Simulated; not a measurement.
**Optical spectrum of ZnBr2 (model structure), level by level**

Aim: to see which settings the spectrum of ZnBr2 (model structure) depends on, and what each costs. The cell was made here by substitution or stacking, whether or not such a phase is known.

Main program and level: unnamed code; DFT, PBE, plane-wave PAW, default files, scalar-relativistic, independent-particle optical response without local fields.

This is a report of a sequence of runs, with most program output left out.

### 1. The starting structure

The cell holds 3 atoms: 2 Br and 1 Zn. Its edges and angles: a = 4.068 Å, b = 4.068 Å, c = 29.665 Å, α = 90.0°, β = 90.0°, γ = 90.0°. All Cl replaced by Br in a single layer of ZnCl2. Vacuum lies along c. The height across the vacuum is the one that the program set for its solve, not the one typed.

### 2. Relaxation

The structure was built or cut out here, so it is relaxed before any spectrum is computed.

This step: DFT, PBE, plane-wave PAW, default files, scalar-relativistic, relaxation.

The input, input.yaml:

```yaml
crystal:
  lattice:
    - [4.06773006, 0.0, 0.0]
    - [0.0, 4.06773006, 0.0]
    - [0.0, 0.0, 18.6675]
  atoms:
    - { symbol: Br, position: [0.5, 0.0, 0.57854864] }
    - { symbol: Br, position: [0.0, 0.5, 0.42145136] }
    - { symbol: Zn, position: [0.0, 0.0, 0.5] }
  periodic: [true, true, false]
kpoints:
  mp_grid: { grid: [6, 6, 1] }
scf:
  occupations: { method: fermi_dirac, width: 0.05 }
hamiltonian:
  xc: pbe
  pseudopotentials: { kind: paw }
output:
  forces: true
  stress: true
relax:
  f_tol: 0.02
  max_steps: 50
  cell: {}
```

Started as:

```bash
dft run input.yaml --threads 4 --pin off --max-ram 8192MiB --backend cpu --events-out ev --progress --plain --runs-dir out
```

Wall time 4.9 s (4 threads of AMD EPYC 9R45, shared host); peak memory 0.69 GiB.

With the open boundary the program solves in a cell lengthened to 29.7 Å along the normal; volumes below are of that cell.

Step by step:

| step | energy less that of the first step (eV) | largest force component (eV/Å) | volume (Å³) |
| --- | --- | --- | --- |
| 1 | 0.0000 | 0.2797 | 490.85 |
| 2 | -0.0312 | 0.0126 | 480.83 |
| 3 | -0.0440 | 0.0810 | 468.06 |
| 4 | -0.0509 | 0.0274 | 453.66 |
| 5 | -0.0511 | 0.0003 | 454.00 |
| 6* | -0.0495 | 0.0003 | 454.00 |

Relaxation steps marked * repeat the geometry before them on a plane-wave basis chosen anew for their cell, so energy and pressure can jump there.

Forces are held to the 8 operations that the run works with; a distortion that breaks them can't arise in this run.

| cell as run | before | after | change |
| --- | --- | --- | --- |
| a (Å) | 4.068 | 3.912 | -3.8 % |
| b (Å) | 4.068 | 3.912 | -3.8 % |

The atoms that moved most (Å, along periodic axes as changes of fractional coordinates times the final cell, across vacuum about the mean position):

| atom | dx | dy | dz | length |
| --- | --- | --- | --- | --- |
| Br1 | 0.000 | 0.000 | 0.015 | 0.015 |
| Br2 | 0.000 | 0.000 | -0.015 | 0.015 |

The relaxed structure:

```cif
data_structure
_symmetry_space_group_name_H-M 'P 1'
_symmetry_Int_Tables_number 1
_cell_length_a 3.9121
_cell_length_b 3.9121
_cell_length_c 29.6652
_cell_angle_alpha 90.000
_cell_angle_beta 90.000
_cell_angle_gamma 90.000
_cell_volume 454.00
loop_
_atom_site_label
_atom_site_type_symbol
_atom_site_fract_x
_atom_site_fract_y
_atom_site_fract_z
_atom_site_occupancy
Br1 Br 0.50000 0.00000 0.36457 1
Br2 Br 0.00000 0.50000 0.26470 1
Zn3 Zn 0.00000 0.00000 0.31464 1
```

The relaxation ends with a largest force component of 2.9e-4 eV/Å.

### 3. Spectrum

With the density converged, the vertical transitions are summed over the zone.

This step: DFT, PBE, plane-wave PAW, default files, scalar-relativistic, independent-particle optical response without local fields.

The input, input.yaml:

```yaml
crystal:
  lattice:
    - [3.9120663248, 0.0, 0.0]
    - [0.0, 3.9120663248, 0.0]
    - [0.0, 0.0, 17.96]
  atoms:
    - { symbol: Br, position: [0.5, 0.0, 0.5824850988] }
    - { symbol: Br, position: [0.0, 0.5, 0.4175149012] }
    - { symbol: Zn, position: [0.0, 0.0, 0.5] }
kpoints:
  mp_grid: { grid: [6, 6, 1] }
scf:
  occupations: { method: fixed }
hamiltonian:
  xc: pbe
  pseudopotentials: { kind: paw }
output:
  optics:
    e_range: [0, 15]
    de: 0.05
    sigma: 0.15
    nscf_kmesh: { grid: [14, 14, 1] }
    bands: { spectra_wanted_up_to: 15 }
```

It took 11 s on 4 threads; peak memory 1.1 GiB.

This step gave:

```
static polarisability along x                         : 1.404 Å
onset (0.5 % absorbance, or the direct gap if higher) : 3.436 eV
strongest absorbance peak                             : 9.581 eV
peak absorbance                                       : 17.27 %
least direct gap on the mesh                          : 3.436 eV
bands summed                                          : 61
spectra valid up to                                   : 20.65 eV
program's estimate of the k-sum error in Im epsilon   : 0.05 %
electrons in the f-sum                                : 15.68
```

The absorbance of the free sheet, E ∥ x or y has structure finer than the step of the table below, so its rows give means over 0.5 eV, whole bins alone (the curve runs from 0 to 15 eV). Peaks (eV: height): 5.15: 10.4, 7.45: 11.3, 8.50: 12.6, 9.60: 17.2, 12.25: 8.19.

Absorbance of the free sheet, E ∥ x or y against photon energy; means over each step:

| photon energy (eV) | absorbance of the free sheet, E ∥ x or y (%) |
| --- | --- |
| 2.5 | 0 |
| 3.0 | 0.00467 |
| 3.5 | 0.831 |
| 4.0 | 1.52 |
| 4.5 | 1.46 |
| 5.0 | 6.97 |
| 5.5 | 5.68 |
| 6.0 | 3.97 |
| 6.5 | 6.46 |
| 7.0 | 7.97 |
| 7.5 | 10.5 |
| 8.0 | 8.42 |
| 8.5 | 11.3 |
| 9.0 | 9.57 |
| 9.5 | 15.0 |
| 10.0 | 12.3 |
| 10.5 | 9.75 |
| 11.0 | 6.32 |
| 11.5 | 6.02 |
| 12.0 | 7.66 |
| 12.5 | 6.29 |
| 13.0 | 4.84 |
| 13.5 | 4.70 |
| 14.0 | 3.71 |
| 14.5 | 3.90 |

### 4. Sum at the mesh points, 14×14×1

How good is the plain sum over mesh points?

input.yaml, as its differences from that of step 3:

```diff
@@ -22,2 +22,3 @@
     nscf_kmesh: { grid: [14, 14, 1] }
+    kdotp_interpolation: "off"
     bands: { spectra_wanted_up_to: 15 }
```

Run time: 7 s. Hardware: 4 threads; peak memory 0.84 GiB; 27 s of CPU time.

Numbers from this step:

* spectra valid up to: 20.68 eV

The sum runs over mesh points 0.11 Å⁻¹ apart with no interpolation, so peaks are partly noise of the mesh and static values carry its error.

The absorbance of the free sheet has structure finer than the step of the table below, so its rows give means over 0.5 eV, whole bins alone (the curve runs from 0 to 15 eV). Peaks (eV: height): base run 5.15: 10.4, 7.45: 11.3, 8.50: 12.6, 9.60: 17.2, 12.25: 8.19; sum at the mesh points, 14×14×1 5.35: 9.60, 7.50: 11.9, 8.55: 12.8, 9.60: 17.4, 12.20: 7.98.

The runs together. The absorbance of the free sheet by photon energy; means over each step:

| photon energy (eV) | base run (%) | sum at the mesh points, 14×14×1 (%) |
| --- | --- | --- |
| 2.5 | 0 | 0 |
| 3.0 | 0.00467 | 0.00641 |
| 3.5 | 0.831 | 0.838 |
| 4.0 | 1.52 | 1.50 |
| 4.5 | 1.46 | 1.43 |
| 5.0 | 6.97 | 6.65 |
| 5.5 | 5.68 | 5.76 |
| 6.0 | 3.97 | 4.47 |
| 6.5 | 6.46 | 6.23 |
| 7.0 | 7.97 | 7.86 |
| 7.5 | 10.5 | 10.6 |
| 8.0 | 8.42 | 8.40 |
| 8.5 | 11.3 | 11.3 |
| 9.0 | 9.57 | 9.40 |
| 9.5 | 15.0 | 15.2 |
| 10.0 | 12.3 | 11.9 |
| 10.5 | 9.75 | 10.1 |
| 11.0 | 6.32 | 6.00 |
| 11.5 | 6.02 | 6.18 |
| 12.0 | 7.66 | 7.69 |
| 12.5 | 6.29 | 6.26 |
| 13.0 | 4.84 | 4.79 |
| 13.5 | 4.70 | 4.72 |
| 14.0 | 3.71 | 3.68 |
| 14.5 | 3.90 | 3.92 |

The static polarisability stays at 1.40 Å and the least direct gap stays at 3.44 eV, in 63 % of the base run's time.

### 5. Norm-conserving files

The geometry of step 3 again, with the potentials and the cutoff changed.

Another family of potentials for the same physics.

This step: DFT, PBE, plane waves, norm-conserving files, scalar-relativistic, independent-particle optical response without local fields.

input.yaml, as its differences from that of step 4:

```diff
@@ -15,3 +15,3 @@
   xc: pbe
-  pseudopotentials: { kind: paw }
+  pseudopotentials: { kind: nc }
 output:
@@ -22,3 +22,2 @@
     nscf_kmesh: { grid: [14, 14, 1] }
-    kdotp_interpolation: "off"
     bands: { spectra_wanted_up_to: 15 }
```

The cutoff isn't typed and follows the default for these files.

It took 52 s on 4 threads; peak memory 3 GiB.

Numbers from this step:

| Item | Value |
| --- | --- |
| static polarisability along x | 1.414 Å |
| onset (0.5 % absorbance, or the direct gap if higher) | 3.435 eV |
| strongest absorbance peak | 9.585 eV |
| peak absorbance | 17.39 % |
| least direct gap on the mesh | 3.435 eV |
| bands summed | 65 |
| spectra valid up to | 20.67 eV |
| electrons in the f-sum | 16.20 |

The absorbance of the free sheet has structure finer than the step of the table below, so its rows give means over 0.5 eV, whole bins alone (the curve runs from 0 to 15 eV). Peaks (eV: height): base run 5.15: 10.4, 7.45: 11.3, 8.50: 12.6, 9.60: 17.2, 12.25: 8.19; norm-conserving files 5.15: 10.4, 7.45: 11.3, 8.55: 12.6, 9.60: 17.4, 12.25: 8.27.

The runs together. The absorbance of the free sheet by photon energy; means over each step:

| photon energy (eV) | base run (%) | norm-conserving files (%) |
| --- | --- | --- |
| 2.5 | 0 | 0 |
| 3.0 | 0.00467 | 0.00475 |
| 3.5 | 0.831 | 0.823 |
| 4.0 | 1.52 | 1.49 |
| 4.5 | 1.46 | 1.43 |
| 5.0 | 6.97 | 6.90 |
| 5.5 | 5.68 | 5.75 |
| 6.0 | 3.97 | 3.99 |
| 6.5 | 6.46 | 6.50 |
| 7.0 | 7.97 | 8.02 |
| 7.5 | 10.5 | 10.4 |
| 8.0 | 8.42 | 8.48 |
| 8.5 | 11.3 | 11.3 |
| 9.0 | 9.57 | 9.62 |
| 9.5 | 15.0 | 15.1 |
| 10.0 | 12.3 | 12.4 |
| 10.5 | 9.75 | 9.88 |
| 11.0 | 6.32 | 6.40 |
| 11.5 | 6.02 | 6.06 |
| 12.0 | 7.66 | 7.72 |
| 12.5 | 6.29 | 6.42 |
| 13.0 | 4.84 | 4.92 |
| 13.5 | 4.70 | 4.73 |
| 14.0 | 3.71 | 3.81 |
| 14.5 | 3.90 | 3.97 |

The static polarisability goes from 1.40 to 1.41 Å, the least direct gap hardly moves (3.436 to 3.435 eV), the onset hardly moves (3.436 to 3.435 eV) and the strongest peak stays at 9.58 eV, at 4.6 times the base run's time.

### 6. The ladder

Times are for 4 threads of AMD EPYC 9R45, shared host. Results by setting:

| no. | run | static polarisability along x (Å) | least direct gap on the mesh (eV) | time | memory (GiB) |
| --- | --- | --- | --- | --- | --- |
| 1 | spectrum | 1.404 | 3.436 | 11 s | 1.1 |
| 2 | sum at the mesh points, 14×14×1 (k not converged) | 1.404 | 3.436 | 7 s | 0.84 |
| 3 | norm-conserving files | 1.414 | 3.435 | 52 s | 3.0 |

### 7. Results

```json
{"static polarisability along x": "1.40 Å", "onset (0.5 % absorbance, or the direct gap if higher)": "3.44 eV", "strongest absorbance peak": "9.58 eV", "peak absorbance": "17.3 %"}
```

What this shows: The static polarisability changes by under 1 % in “norm-conserving files” and “sum at the mesh points, 14×14×1”. In the base run the highest peak of the absorbance is 17.3 % of normally incident light, at 9.58 eV (E ∥ x, up to 15 eV). Excitons and phonon-assisted transitions are missing, and so are local fields; PBE gaps are as a rule too small, which pulls the onset down and the polarisability up. In the base run ε includes the program's bounded estimate of what the bands above those summed add. In the base run the cell is 18.0 Å high, and the in-plane polarisability is (ε − 1) times that height over 4π; a run in another cell uses its own height.

[Logs are printed without paths, hosts, clocks, repeated set-up lines and the standing remarks that a program may print on its own settings, such as how far it seeks lower states.]

[Hosts, paths, dates, database ids (printed as entryN), source tags and the programs' standing remarks are cut or masked in the printed files.]
